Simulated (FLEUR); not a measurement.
# Magnetic state of NdSbTe from several starts, part 2 of 3

A self-consistent run ends on one state, which hangs on the start. Several orders of NdSbTe are started in FLEUR and their energies compared.

FLEUR MaX-R8.1; PBE with U = 6 eV on Nd f; all-electron FLAPW, Dirac cores, scalar-relativistic bands.

So far. Step 2 (Run 1 (ferro ++)): After 33 cycles the largest moment stands at 3.03 μB.

### 3. Run 2 (antiferro +-)

Reversing part of the moments tests the sign of the couplings between them.

inp.xml reads:

```
<?xml version="1.0" encoding="UTF-8" standalone="no"?>
<fleurInput fleurInputVersion="0.39">
   <comment>
      NdSbTe
   </comment>
   <calculationSetup>
      <cutoffs Kmax="3.6" Gmax="10.8" GmaxXC="10.8" numbands="0"/>
      <scfLoop itmax="120" minDistance="0.0001" maxIterBroyd="15" imix="Anderson" alpha="0.05" precondParam="0.0" spinf="2.0" sdNocoIR="T"/>
      <coreElectrons ctail="T" frcor="F" kcrel="0" coretail_lmax="0"/>
      <xcFunctional name="pbe" relativisticCorrections="F"/>
      <magnetism jspins="2"/>
      <soc l_soc="F" theta="0.0" phi="0.0" spav="F"/>
      <expertModes spex="0" secvar="F"/>
      <geometryOptimization l_f="F" forcealpha="1.0" forcemix="BFGS" epsdisp="0.00001" epsforce="0.00001"/>
      <ldaU l_linMix="F" mixParam="0.05" spinf="1.0"/>
   </calculationSetup>
   <cell>
      <bzIntegration valenceElectrons="90.0" mode="hist" fermiSmearingEnergy="0.00183747">
         <kPointListSelection listName="default-1"/>
         <xi:include xmlns:xi="http://www.w3.org/2001/XInclude" href="kpts.xml"> </xi:include>
      </bzIntegration>
      <xi:include xmlns:xi="http://www.w3.org/2001/XInclude" href="sym.xml"> </xi:include>
      <bulkLattice scale="1.0">
         <bravaisMatrix>
            <row-1>    8.2062505725266153     0.0000000000000000     0.0000000000000000</row-1>
            <row-2>    0.0000000000000000     8.2062505725266153     0.0000000000000000</row-2>
            <row-3>    0.0000000000000000     0.0000000000000000    18.1390392898619908</row-3>
         </bravaisMatrix>
      </bulkLattice>
   </cell>
   <atomSpecies>
      <species name="Neodymium 3.000" element="Nd" atomicNumber="60">
         <mtSphere radius="2.8" gridPoints="925" logIncrement="0.014"/>
         <atomicCutoffs lmax="10" lnonsphr="8"/>
         <electronConfig flipSpins="F">
            <coreConfig>(1s1/2) (2s1/2) (2p1/2) (2p3/2) (3s1/2) (3p1/2) (3p3/2) (4s1/2) (3d3/2) (3d5/2) (4p1/2) (4p3/2) (4d3/2) (4d5/2)</coreConfig>
            <valenceConfig>(5s1/2) (5p1/2) (5p3/2) (6s1/2) (4f5/2) (4f7/2)</valenceConfig>
            <stateOccupation state="(4f5/2)" spinUp="1.2142857142857" spinDown="0.5"/>
            <stateOccupation state="(4f7/2)" spinUp="2.2857142857143" spinDown="0.0"/>
         </electronConfig>
         <energyParameters s="6" p="6" d="5" f="4"/>
         <ldaU l="3" U="6.0" J="0.0" l_amf="F"/>
         <lo type="SCLO" l="0" n="5" eDeriv="0"/>
         <lo type="SCLO" l="1" n="5" eDeriv="0"/>
      </species>
      <species name="Neodymium -3.000" element="Nd" atomicNumber="60">
         <mtSphere radius="2.8" gridPoints="925" logIncrement="0.014"/>
         <atomicCutoffs lmax="10" lnonsphr="8"/>
         <electronConfig flipSpins="F">
            <coreConfig>(1s1/2) (2s1/2) (2p1/2) (2p3/2) (3s1/2) (3p1/2) (3p3/2) (4s1/2) (3d3/2) (3d5/2) (4p1/2) (4p3/2) (4d3/2) (4d5/2)</coreConfig>
            <valenceConfig>(5s1/2) (5p1/2) (5p3/2) (6s1/2) (4f5/2) (4f7/2)</valenceConfig>
            <stateOccupation state="(4f5/2)" spinUp="0.5" spinDown="1.2142857142857"/>
            <stateOccupation state="(4f7/2)" spinUp="0.0" spinDown="2.2857142857143"/>
         </electronConfig>
         <energyParameters s="6" p="6" d="5" f="4"/>
         <ldaU l="3" U="6.0" J="0.0" l_amf="F"/>
         <lo type="SCLO" l="0" n="5" eDeriv="0"/>
         <lo type="SCLO" l="1" n="5" eDeriv="0"/>
      </species>
      <species name="Antimony (Sb)" element="Sb" atomicNumber="51">
         <mtSphere radius="2.8" gridPoints="925" logIncrement="0.014"/>
         <atomicCutoffs lmax="10" lnonsphr="8"/>
         <electronConfig flipSpins="F">
            <coreConfig>(1s1/2) (2s1/2) (2p1/2) (2p3/2) (3s1/2) (3p1/2) (3p3/2) (4s1/2) (3d3/2) (3d5/2) (4p1/2) (4p3/2)</coreConfig>
            <valenceConfig>(5s1/2) (4d3/2) (4d5/2) (5p1/2) (5p3/2)</valenceConfig>
            <stateOccupation state="(5p1/2)" spinUp="0.500000" spinDown="0.500000"/>
            <stateOccupation state="(5p3/2)" spinUp="1.000000" spinDown="1.000000"/>
         </electronConfig>
         <energyParameters s="5" p="5" d="5" f="4"/>
         <lo type="SCLO" l="2" n="4" eDeriv="0"/>
      </species>
      <species name="Tellurium (Te)" element="Te" atomicNumber="52">
         <mtSphere radius="2.8" gridPoints="925" logIncrement="0.014"/>
         <atomicCutoffs lmax="10" lnonsphr="8"/>
         <electronConfig flipSpins="F">
            <coreConfig>(1s1/2) (2s1/2) (2p1/2) (2p3/2) (3s1/2) (3p1/2) (3p3/2) (4s1/2) (3d3/2) (3d5/2) (4p1/2) (4p3/2)</coreConfig>
            <valenceConfig>(5s1/2) (4d3/2) (4d5/2) (5p1/2) (5p3/2)</valenceConfig>
            <stateOccupation state="(5p1/2)" spinUp="0.666667" spinDown="0.666667"/>
            <stateOccupation state="(5p3/2)" spinUp="1.333333" spinDown="1.333333"/>
         </electronConfig>
         <energyParameters s="5" p="5" d="5" f="4"/>
         <lo type="SCLO" l="2" n="4" eDeriv="0"/>
      </species>
   </atomSpecies>
   <atomGroups>
      <atomGroup species="Neodymium 3.000">
         <relPos label="                   1">.0000000000 1.000/2.000 -.2747212500</relPos>
         <force calculate="T" relaxXYZ="TTT"/>
      </atomGroup>
      <atomGroup species="Neodymium -3.000">
         <relPos label="                   2">1.000/2.000 .0000000000 .2747212500</relPos>
         <force calculate="T" relaxXYZ="TTT"/>
      </atomGroup>
      <atomGroup species="Antimony (Sb)">
         <relPos label="                   3">.0000000000 .0000000000 .0000000000</relPos>
         <relPos label="                   4">1.000/2.000 1.000/2.000 .0000000000</relPos>
         <force calculate="T" relaxXYZ="TTT"/>
      </atomGroup>
      <atomGroup species="Tellurium (Te)">
         <relPos label="                   5">.0000000000 1.000/2.000 .3753102700</relPos>
         <force calculate="T" relaxXYZ="TTT"/>
      </atomGroup>
      <atomGroup species="Tellurium (Te)">
         <relPos label="                   6">1.000/2.000 .0000000000 -.3753102700</relPos>
         <force calculate="T" relaxXYZ="TTT"/>
      </atomGroup>
   </atomGroups>
   <output dos="F" band="F" slice="F">
      <bandDOS minEnergy="-.5*Htr" maxEnergy="0.5*Htr" sigma="0.015" storeEVData="T"/>
      <plotting iplot="0" polar="F">
         <plot TwoD="T" vec1="  1.0  0.0  0.0" vec2="  0.0  1.0  0.0" vec3="  0.0  0.0  1.0" zero="  0.0  0.0  0.0" file="plot"/>
      </plotting>
      <moessbauerParams electricFieldGradient="F" isomerShift="F" coreHyperfine="F" valenceHyperfine="F"/>
   </output>
</fleurInput>
```

crystal.txt reads:

```
NdSbTe
&input film=F cartesian=F /
4.34256079000  0.00000000000  0.00000000000
0.00000000000  4.34256079000  0.00000000000
0.00000000000  0.00000000000  9.59876622000
1.8897261246
1.0 1.0 1.0

6
60 0.00000000000  0.50000000000  0.72527875000 : 3.000
60 0.50000000000  0.00000000000  0.27472125000 : -3.000
51 0.00000000000  0.00000000000  0.00000000000
51 0.50000000000  0.50000000000  0.00000000000
52 0.00000000000  0.50000000000  0.37531027000
52 0.50000000000  0.00000000000  0.62468973000

&kpt div1=6 div2=6 div3=4 gamma=T /
```

Launch:

```
> OMP_NUM_THREADS=1 inpgen -f crystal.txt > inpgen.log  # inp.xml is then edited as shown
> OMP_NUM_THREADS=1 mpirun -n 4 fleur_MPI > fleur.log
```

Output:

```text
[banner, memory and clock lines left out]
Welcome to FLEUR        (www.flapw.de)
      MaX-Release 8.1          (www.max-centre.eu)

 ========== k-point set info ==========
 Selected k-point list: default-1
 k-point list type: mesh
 0 x 0 x 0
 Number of k points: 32

 ------------Calculation Setup---------------------------
 Number of PE/node        :            4
 Number of OMP-threads    :            1
 k-points in parallel     :            4
 pe's per k-point         :            1
 No of k-point loops      :            8
 Eigenvalue solver        :       lapack
 Number of basis functions:         1037
 Approximate size of matrices (H+S) per k-point:         0.032 GB
 Iteration:     1   Distance:      25.44578494 me/bohr^3
 Iteration:     2   Distance:      23.39781365 me/bohr^3
 Iteration:     3   Distance:      21.72782360 me/bohr^3
 Iteration:     4   Distance:      62.80864696 me/bohr^3
 Iteration:     5   Distance:      65.28548655 me/bohr^3
 Iteration:     6   Distance:      65.33180931 me/bohr^3
 Iteration:     7   Distance:       9.90482964 me/bohr^3
 Iteration:     8   Distance:      10.78265406 me/bohr^3
 Iteration:     9   Distance:      10.79664077 me/bohr^3
 Iteration:    10   Distance:       8.28033246 me/bohr^3
[... 18 iterations left out ...]
 Iteration:    29   Distance:       0.00253113 me/bohr^3
 Iteration:    30   Distance:       0.00219494 me/bohr^3
 Iteration:    31   Distance:       0.00154064 me/bohr^3
 Iteration:    32   Distance:       0.00037862 me/bohr^3
 Iteration:    33   Distance:       0.00019191 me/bohr^3
 Iteration:    34   Distance:       0.00026124 me/bohr^3
 Iteration:    35   Distance:       0.00022231 me/bohr^3
 Iteration:    36   Distance:       0.00025781 me/bohr^3
 Iteration:    37   Distance:       0.00016204 me/bohr^3
 Iteration:    38   Distance:       0.00008794 me/bohr^3

 ********************************************************************
 Run finished successfully
 Stop message:
   all done
 ********************************************************************

--- out.xml (last complete iteration) ---
<iteration numberForCurrentRun="   38" overallNumber="   38">
         [... left out ...]
         <bandgap value="0.0640821023" units="eV"/>
         <sumValenceSingleParticleEnergies value="-40.5056379910" units="Htr"/>
         <FermiEnergy value="0.2934323248" units="Htr"/>
         <valenceDensity>
            <mtCharges spin="1">
               <mtCharge atomType="1" total="7.3808825" s="1.0414520" p="2.9182989" d="0.4150692" f="3.0040103"/>
               <mtCharge atomType="2" total="4.3328378" s="1.0370924" p="2.9043957" d="0.3503258" f="0.0389794"/>
               <mtCharge atomType="3" total="6.7807885" s="0.7603373" p="0.9734392" d="5.0345162" f="0.0104032"/>
               <mtCharge atomType="4" total="7.3279935" s="0.8154592" p="1.4903540" d="5.0156978" f="0.0051654"/>
               <mtCharge atomType="5" total="7.3069627" s="0.8144726" p="1.4677183" d="5.0175225" f="0.0057440"/>
            </mtCharges>
            <mtCharges spin="2">
               <mtCharge atomType="1" total="4.3328386" s="1.0370924" p="2.9043958" d="0.3503264" f="0.0389795"/>
               <mtCharge atomType="2" total="7.3808816" s="1.0414520" p="2.9182988" d="0.4150685" f="3.0040101"/>
               <mtCharge atomType="3" total="6.7807886" s="0.7603373" p="0.9734393" d="5.0345162" f="0.0104032"/>
               <mtCharge atomType="4" total="7.3069625" s="0.8144726" p="1.4677183" d="5.0175224" f="0.0057440"/>
               <mtCharge atomType="5" total="7.3279936" s="0.8154592" p="1.4903541" d="5.0156978" f="0.0051654"/>
            </mtCharges>
            <spinDependentCharge spin="1" total="45.0000000" interstitial="5.0897464" mtSpheres="39.9102536"/>
            <spinDependentCharge spin="2" total="45.0000000" interstitial="5.0897464" mtSpheres="39.9102535"/>
            <totalCharge value="90.0000000000"/>
         </valenceDensity>
         [... left out ...]
         <magneticMomentsInMTSpheres units="muBohr">
            <globalMagMoment atomType="1" vec="0.00000   0.00000   3.04805"/>
            <localMagMoment atomType="1" vec="0.00000   0.00000   3.04805"/>
            <globalMagMoment atomType="2" vec="0.00000   0.00000  -3.04805"/>
            <localMagMoment atomType="2" vec="0.00000   0.00000  -3.04805"/>
            <globalMagMoment atomType="3" vec="0.00000   0.00000   0.00000"/>
            <localMagMoment atomType="3" vec="0.00000   0.00000   0.00000"/>
            <globalMagMoment atomType="4" vec="0.00000   0.00000   0.02103"/>
            <localMagMoment atomType="4" vec="0.00000   0.00000   0.02103"/>
            <globalMagMoment atomType="5" vec="0.00000   0.00000  -0.02103"/>
            <localMagMoment atomType="5" vec="0.00000   0.00000  -0.02103"/>
         </magneticMomentsInMTSpheres>
         [... left out ...]
         <totalEnergy value="   -45821.4419204238" units="Htr">
            <sumOfEigenvalues value="   -27977.4893555226">
               <coreElectrons value="-27936.9837175316"/>
               <valenceElectrons value="-40.5056379910"/>
            </sumOfEigenvalues>
            <densityCoulombPotentialIntegral value="-75319.8628770654"/>
            <densityEffectivePotentialIntegral value="-76808.7554811735"/>
            <chargeDenXCDenIntegral value="-1140.2890654629"/>
            <FockExchangeEnergyValence value="0.0000000000"/>
            <FockExchangeEnergyCore value="0.0000000000"/>
         [... left out ...]
            <dftUCorrection value="-0.6492694980"/>
            <tkbTimesEntropy value="0.0002724441"/>
            <freeEnergy value="-45821.4421928679"/>
            <extrapolationTo0K value="-45821.4420566459"/>
         </totalEnergy>
         <ldaUDensityMatrix>
            <densityMatrixFor spin="1" atomType="1" uIndex="1" l="3" U="6.00000000" J="0.00000000">
               (+0.37420,+0.00000) (+0.00000,+0.00000) (+0.00000,+0.00000) (+0.00000,+0.00000) (-0.47676,+0.00024) (+0.00000,+0.00000) (+0.00000,+0.00000)
               (+0.00000,+0.00000) (+0.49851,+0.00000) (+0.00000,+0.00000) (+0.00000,+0.00000) (+0.00000,+0.00000) (+0.49122,+0.00000) (+0.00000,+0.00000)
               (+0.00000,+0.00000) (+0.00000,+0.00000) (+0.62262,+0.00000) (+0.00000,+0.00000) (+0.00000,+0.00000) (+0.00000,+0.00000) (-0.47676,-0.00024)
               (+0.00000,+0.00000) (+0.00000,+0.00000) (+0.00000,+0.00000) (+0.01336,+0.00000) (+0.00000,+0.00000) (+0.00000,+0.00000) (+0.00000,+0.00000)
               (-0.47676,-0.00024) (+0.00000,+0.00000) (+0.00000,+0.00000) (+0.00000,+0.00000) (+0.62262,+0.00000) (+0.00000,+0.00000) (+0.00000,+0.00000)
               (+0.00000,+0.00000) (+0.49122,+0.00000) (+0.00000,+0.00000) (+0.00000,+0.00000) (+0.00000,+0.00000) (+0.49851,+0.00000) (+0.00000,+0.00000)
               (+0.00000,+0.00000) (+0.00000,+0.00000) (-0.47676,+0.00024) (+0.00000,+0.00000) (+0.00000,+0.00000) (+0.00000,+0.00000) (+0.37420,+0.00000)
            </densityMatrixFor>
            <densityMatrixFor spin="1" atomType="2" uIndex="2" l="3" U="6.00000000" J="0.00000000">
               (+0.00585,+0.00000) (+0.00000,+0.00000) (+0.00000,+0.00000) (+0.00000,+0.00000) (-0.00233,+0.00004) (+0.00000,+0.00000) (+0.00000,+0.00000)
               (+0.00000,+0.00000) (+0.00483,+0.00000) (+0.00000,+0.00000) (+0.00000,+0.00000) (+0.00000,+0.00000) (-0.00065,+0.00000) (+0.00000,+0.00000)
               (+0.00000,+0.00000) (+0.00000,+0.00000) (+0.00530,+0.00000) (+0.00000,+0.00000) (+0.00000,+0.00000) (+0.00000,+0.00000) (-0.00233,-0.00004)
               (+0.00000,+0.00000) (+0.00000,+0.00000) (+0.00000,+0.00000) (+0.00701,+0.00000) (+0.00000,+0.00000) (+0.00000,+0.00000) (+0.00000,+0.00000)
               (-0.00233,-0.00004) (+0.00000,+0.00000) (+0.00000,+0.00000) (+0.00000,+0.00000) (+0.00530,+0.00000) (+0.00000,+0.00000) (+0.00000,+0.00000)
               (+0.00000,+0.00000) (-0.00065,+0.00000) (+0.00000,+0.00000) (+0.00000,+0.00000) (+0.00000,+0.00000) (+0.00483,+0.00000) (+0.00000,+0.00000)
               (+0.00000,+0.00000) (+0.00000,+0.00000) (-0.00233,+0.00004) (+0.00000,+0.00000) (+0.00000,+0.00000) (+0.00000,+0.00000) (+0.00585,+0.00000)
            </densityMatrixFor>
            <densityMatrixFor spin="2" atomType="1" uIndex="1" l="3" U="6.00000000" J="0.00000000">
               (+0.00585,+0.00000) (+0.00000,+0.00000) (+0.00000,+0.00000) (+0.00000,+0.00000) (-0.00233,-0.00004) (+0.00000,+0.00000) (+0.00000,+0.00000)
               (+0.00000,+0.00000) (+0.00483,+0.00000) (+0.00000,+0.00000) (+0.00000,+0.00000) (+0.00000,+0.00000) (-0.00065,+0.00000) (+0.00000,+0.00000)
               (+0.00000,+0.00000) (+0.00000,+0.00000) (+0.00530,+0.00000) (+0.00000,+0.00000) (+0.00000,+0.00000) (+0.00000,+0.00000) (-0.00233,+0.00004)
               (+0.00000,+0.00000) (+0.00000,+0.00000) (+0.00000,+0.00000) (+0.00701,+0.00000) (+0.00000,+0.00000) (+0.00000,+0.00000) (+0.00000,+0.00000)
               (-0.00233,+0.00004) (+0.00000,+0.00000) (+0.00000,+0.00000) (+0.00000,+0.00000) (+0.00530,+0.00000) (+0.00000,+0.00000) (+0.00000,+0.00000)
               (+0.00000,+0.00000) (-0.00065,+0.00000) (+0.00000,+0.00000) (+0.00000,+0.00000) (+0.00000,+0.00000) (+0.00483,+0.00000) (+0.00000,+0.00000)
               (+0.00000,+0.00000) (+0.00000,+0.00000) (-0.00233,-0.00004) (+0.00000,+0.00000) (+0.00000,+0.00000) (+0.00000,+0.00000) (+0.00585,+0.00000)
            </densityMatrixFor>
            <densityMatrixFor spin="2" atomType="2" uIndex="2" l="3" U="6.00000000" J="0.00000000">
               (+0.37420,+0.00000) (+0.00000,+0.00000) (+0.00000,+0.00000) (+0.00000,+0.00000) (-0.47676,-0.00024) (+0.00000,+0.00000) (+0.00000,+0.00000)
               (+0.00000,+0.00000) (+0.49851,+0.00000) (+0.00000,+0.00000) (+0.00000,+0.00000) (+0.00000,+0.00000) (+0.49122,+0.00000) (+0.00000,+0.00000)
               (+0.00000,+0.00000) (+0.00000,+0.00000) (+0.62262,+0.00000) (+0.00000,+0.00000) (+0.00000,+0.00000) (+0.00000,+0.00000) (-0.47676,+0.00024)
[... rest left out ...]
```

It took 15 min on 4 MPI ranks of Arm Neoverse V1, shared host; peak memory 0.72 GiB.

Spin moment in the muffin-tin sphere by atom:

```csv
atom,spin moment in the muffin-tin sphere (μB)
Nd1,3.05
Nd2,-3.05
Sb3,0.00
Sb4,0.00
Te5,0.02
Te6,-0.02
```

Numbers from this step:

```yaml
free_energy: -1246864.9619 eV
program_s_band_gap_on_this_mesh_in_a_metal_only_a_level_spacing: 0.06408 eV
magnetization: 0 μB
final_state: antiferromagnetic
```

It lies 1.21 meV a seeded atom under the first start, and its largest moment is 3.05 μB against 3.03 μB.

### 4. The states side by side

Free energies are divided by the number of seeded atoms.

Orders:

| start | final state | typed order kept | energy over the lowest (meV a seeded atom) | largest sphere moment (μB) | net moment (μB a primitive cell) | mesh matched | CPU time (s) |
| --- | --- | --- | --- | --- | --- | --- | --- |
| ferro ++ | ferromagnetic | yes | 1.21 | 3.035 | 6.007 | yes | 1255 |
| antiferro +- | antiferromagnetic | yes | 0 | 3.048 | 0 | yes | 3629 |

(Continued in part 3 of 3.)

[Logs and program files are shortened in this print: banners, set-up blocks, solver, clock and traceback lines can be left out without a mark of their own.]

[Logs are printed without paths, hosts, clocks, repeated set-up lines and the standing remarks that a program may print on its own settings, such as how far it seeks lower states.]

[Hosts, paths, dates, database ids (printed as entryN), source tags and the programs' standing remarks are cut or masked in the printed files.]

[Where a cell is said to come from a database of computed structures, the database is the Materials Project.]
